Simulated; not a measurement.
# Optical spectrum of WS2, level by level, part 2 of 2

Settings are changed, step by step, from a base run on WS2.

DFT, PBE, plane-wave PAW, default files, scalar-relativistic, independent-particle optical response without local fields.

So far. Step 5 (Settings drawn wide): The static polarisability stays at 6.59 Å, the least direct gap stays at 1.81 eV, the onset stays at 1.81 eV and the strongest peak stays at 3.05 eV, at about the same cost. Step 7 (Uniaxial strain, x +6.0 %): The static polarisability goes from 6.59 to 7.22 Å, the least direct gap goes from 1.81 to 1.52 eV, the onset goes from 1.81 to 1.52 eV and the strongest peak goes from 3.05 to 3.09 eV, at 2.3 times the base run's time.

### Step 8. Functional LDA

Another local or semilocal functional on the same cell shows how much of the result is the choice of functional.

This step: DFT, LDA, plane-wave PAW, default files, scalar-relativistic, independent-particle optical response without local fields.

input.yaml reads:

```yaml
crystal:
  lattice:
    - [3.1873855034, 0.0, 0.0]
    - [-1.5936927517, 2.7603568176, 0.0]
    - [0.0, 0.0, 18.14]
  atoms:
    - { symbol: W, position: [0.0, 0.0, 0.5] }
    - { symbol: S, position: [0.3333333333, 0.6666666667, 0.4133872889] }
    - { symbol: S, position: [0.3333333333, 0.6666666667, 0.5866127111] }
kpoints:
  mp_grid: { grid: [10, 10, 1] }
scf:
  occupations: { method: fixed }
hamiltonian:
  xc: lda
  pseudopotentials: { kind: paw }
output:
  optics:
    e_range: [0, 20]
    de: 0.05
    sigma: 0.1
    nscf_kmesh: { grid: [18, 18, 1] }
    bands: { spectra_wanted_up_to: 20 }
```

Started as:

```bash
dft run input.yaml --threads 4 --pin off --max-ram 8192MiB --backend cpu --events-out ev --progress --plain --runs-dir out
```

Numbers of over 12 decimals in the logs are rounded to 6 here.

The program printed:

```text
[...]
Crystal: 3 atoms, lattice volume = 159.602 Å³
Basis set: ecut = 420 eV, 3145 PW (Γ)
Bands: 17, of which v1, the nominal top of the filled ones, is band 13 counted from 1 (12 counted from 0)
[...]
k-points: 14 of 100 (time reversal used)
[...]
SCF 1 converged in 10 iterations: F = -11871.523281 eV  dr2 = 1.14e-13
[...]
SCF converged after 10 iterations
Free energy (F): -11871.523281 eV
[...]
Fermi energy:    -0.410056 eV
[...]
(head of the table of spectra)
# eps_inf(xx yy zz) = 5.679846 5.679846 3.417576
# eps_inf_bands = all
# eps_inf_summed_bands(xx yy zz) = 5.667913 5.667913 3.406865
# eps_inf_completed(xx yy zz) = 5.679846 5.679846 3.417576
# k_sum = mesh_cells
# eps2_relative_error = 0.0008
# eps_inf_relative_error = 0.0038
# f_sum_n_eff(xx yy zz) = 21.828618 21.828618 22.020778 of n_electrons = 26.000000
# f_sum_n_eff_momentum_only(xx yy zz) = 22.781439 22.781439 22.905377
# n_bands = 67
# n_bands_set_by = photon_energy
# valid_up_to_ev = 27.030132
# evaluated_top_ev = 103.950000
# all_electron_strengths = true
# band_completion = completed
# lanczos_steps = 7
# wanted_up_to_ev = 20.000000
# change_inside_cells = 0.0011 (estimated)
```

Wall time 28 s (4 threads of Arm Neoverse V2, shared host); peak memory 1 GiB.

This step gave:

| Item | Value |
| --- | --- |
| static polarisability along x | 6.756 Å |
| onset (0.5 % absorbance, or the direct gap if higher) | 1.790 eV |
| strongest absorbance peak | 3.047 eV |
| peak absorbance | 25.32 % |
| least direct gap on the mesh | 1.790 eV |
| bands summed | 67 |
| spectra valid up to | 27.03 eV |
| program's estimate of the k-sum error in Im epsilon | 0.08 % |
| electrons in the f-sum | 21.83 |

The absorbance of the free sheet has structure finer than the step of the table below, so its rows give means over 1 eV, whole bins alone (the curve runs from 0 to 20 eV). Peaks (eV: height): base run 3.0: 25.1, 4.2: 19.2, 5.7: 17.9, 6.6: 18.7, 7.3: 17.1, 10.2: 14.6, 11.2: 16.6; functional LDA 3.0: 25.3, 4.0: 19.5, 4.5: 18.3, 5.5: 17.9, 6.5: 18.9, 7.3: 17.1, 11.2: 16.1.

The runs together. Absorbance of the free sheet against photon energy; means over each step:

```
photon energy (eV)  base run (%)  functional LDA (%)
                 1             0                   0
                 2          2.92                2.99
                 3          16.3                16.6
                 4          14.1                15.0
                 5          16.1                16.4
                 6          15.0                15.2
                 7          15.6                15.2
                 8          9.86                9.82
                 9          9.75                10.1
                10          12.2                12.0
                11          13.4                13.3
                12          11.3                10.7
                13          10.3                9.98
                14          8.18                7.90
                15          6.56                6.39
                16          5.98                5.89
                17          3.96                3.76
                18          3.28                3.18
                19          2.06                2.01
```

The static polarisability goes from 6.59 to 6.76 Å, the least direct gap goes from 1.81 to 1.79 eV, the onset goes from 1.81 to 1.79 eV and the strongest peak stays at 3.05 eV, at about the same cost.

### Step 9. Runs side by side

Missteps, static runs and runs along another axis are left out of this table.

Times are for 4 threads of Arm Neoverse V2, shared host. The series side by side:

```
no.                        run  static polarisability along x (Å)  onset (0.5 % absorbance, or the direct gap if higher) (eV)  strongest absorbance peak (eV)   time  memory (GiB)
  1                   spectrum                              6.591                                                       1.810                           3.046   28 s           1.0
  2        coarser mesh, 6×6×1                              6.592                                                       1.810                           3.047  8.3 s          0.71
  3        settings drawn wide                              6.591                                                       1.810                           3.046   28 s           1.0
  4  uniaxial strain, x +6.0 %                              7.220                                                       1.518                           3.095   64 s           1.5
  5             functional LDA                              6.756                                                       1.790                           3.047   28 s           1.0
```

### Step 10. Summary of results

| Item | Value |
| --- | --- |
| static polarisability along x | 6.59 Å |
| onset (0.5 % absorbance, or the direct gap if higher) | 1.81 eV |
| strongest absorbance peak | 3.05 eV |
| peak absorbance | 25.1 % |

What this shows: The static polarisability, missteps apart, moves most in “uniaxial strain, x +6.0 %” (+10 %) and “functional LDA” (+2 %). It changes by under 1 % in “coarser mesh, 6×6×1” and “settings drawn wide”. Lines 0.1 eV wide carry a tail of absorption under the direct gap, past the threshold already at 1.72 eV. Across the runs of step 9 the static polarisability along x runs from 6.59 Å (spectrum) to 7.22 Å (uniaxial strain, x +6.0 %), while the wall time spans a factor of 7.7. Excitons and phonon-assisted transitions are missing, and so are local fields; PBE gaps are as a rule too small, which pulls the onset down and the polarisability up. In the base run ε includes the program's bounded estimate of what the bands above those summed add. Spin-orbit coupling is left out although heavy atoms are present. In the base run the cell is 18.1 Å high, and the in-plane polarisability is (ε − 1) times that height over 4π; a run in another cell uses its own height.

[Logs are printed without paths, hosts, clocks, repeated set-up lines and the standing remarks that a program may print on its own settings, such as how far it seeks lower states.]

[Hosts, paths, dates, database ids (printed as entryN), source tags and the programs' standing remarks are cut or masked in the printed files.]
